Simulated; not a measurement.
The crystal is Zr3N4 (I-43d).

```
Zr N
1.0
    -3.37000    3.37000    3.37000
     3.37000   -3.37000    3.37000
     3.37000    3.37000   -3.37000
Zr N
6 8
Direct
  0.25000 0.62500 0.37500
  0.37500 0.25000 0.62500
  0.75000 0.87500 0.12500
  0.12500 0.75000 0.87500
  0.62500 0.37500 0.25000
  0.87500 0.12500 0.75000
  0.12600 0.12600 0.12600
  0.87400 0.50000 0.00000
  0.50000 0.00000 0.37400
  0.00000 0.87400 0.50000
  0.37400 0.50000 0.00000
  0.62600 0.62600 0.62600
  0.00000 0.37400 0.50000
  0.50000 0.00000 0.87400
```

The cell and positions come from the Crystallography Open Database and are kept as given unless a step says otherwise.

Gaps computed with an electronic-structure code without a self-energy: PBEsol 0.62 eV, PBE 0.69 eV, PBE+SOC 0.66 eV, HSE06 1.57 eV, PBE0 2.27 eV and DDH-PBE0 1.18 eV.

What gap should G0W0 on PBE give (4×4×4 mesh, 839 empty bands, screening to 180 eV, PAW set soft_1 files)?

About 1.25 eV: on its mesh the run moves the gap from 0.69 eV by +0.56 eV. Among the scalar-relativistic levels given, DDH-PBE0 is nearest (−0.07 eV). Bands and cutoff are finite, so the gap is not at the basis limit. The miss can reach some tenths of an eV and take either sign; the mesh is an error of its own. The 4×4×4 mesh is coarse for this cell (its supercell is 23 Å along the shortest edge). The RPA ε∞ on it, from the PBE start, is 11.87; such meshes misread the long-range screening, most where the gap is narrow. The many-body steps are scalar-relativistic: spin-orbit coupling is not in them.

Wall times in the study that this comes from, which may hold more runs than are used here (Zr3N4, 14 atoms, cutoff 420 eV), all on 1 × NVIDIA H100 80GB HBM3 (shared by up to 6 runs) with 2 threads of AMD EPYC 7R13 (Zen 3), shared host:

| run | level | k-mesh | empty bands | screening cutoff | frequencies | wall time |
| --- | --- | --- | --- | --- | --- | --- |
| SCF and bands | PBE | 6×6×6 | – | – | – | 9.9 s |
| G0W0 | PBE | 4×4×4 | 839 | 180 eV | contour deformation | 68 s |
| SCF and bands | HSE06 | 4×4×4 | – | – | – | 35 s |
| SCF and bands | PBE, spin-orbit | 6×6×6 | – | – | – | 6.4 s |
| SCF and bands | PBE0 | 4×4×4 | – | – | – | 33 s |
| SCF and bands | PBEsol | 6×6×6 | – | – | – | 3.9 s |
| SCF and bands | dielectric-dependent PBE0 | 4×4×4 | – | – | – | 55 s |

[Paths, hosts, dates, memory and timing lines, banners, echoed tables and standing remarks are left out of the program output.]

[Logs are printed without paths, hosts, clocks, repeated set-up lines and the standing remarks that a program may print on its own settings, such as how far it seeks lower states.]

[Runs of the session that timed out or met a known fault of the program may be left out.]

[Cells called generated may have been cut or substituted from an entry of the Crystallography Open Database or the Materials Project.]

[Hosts, paths, dates, database ids (printed as entryN), source tags and the programs' standing remarks are cut or masked in the printed files.]
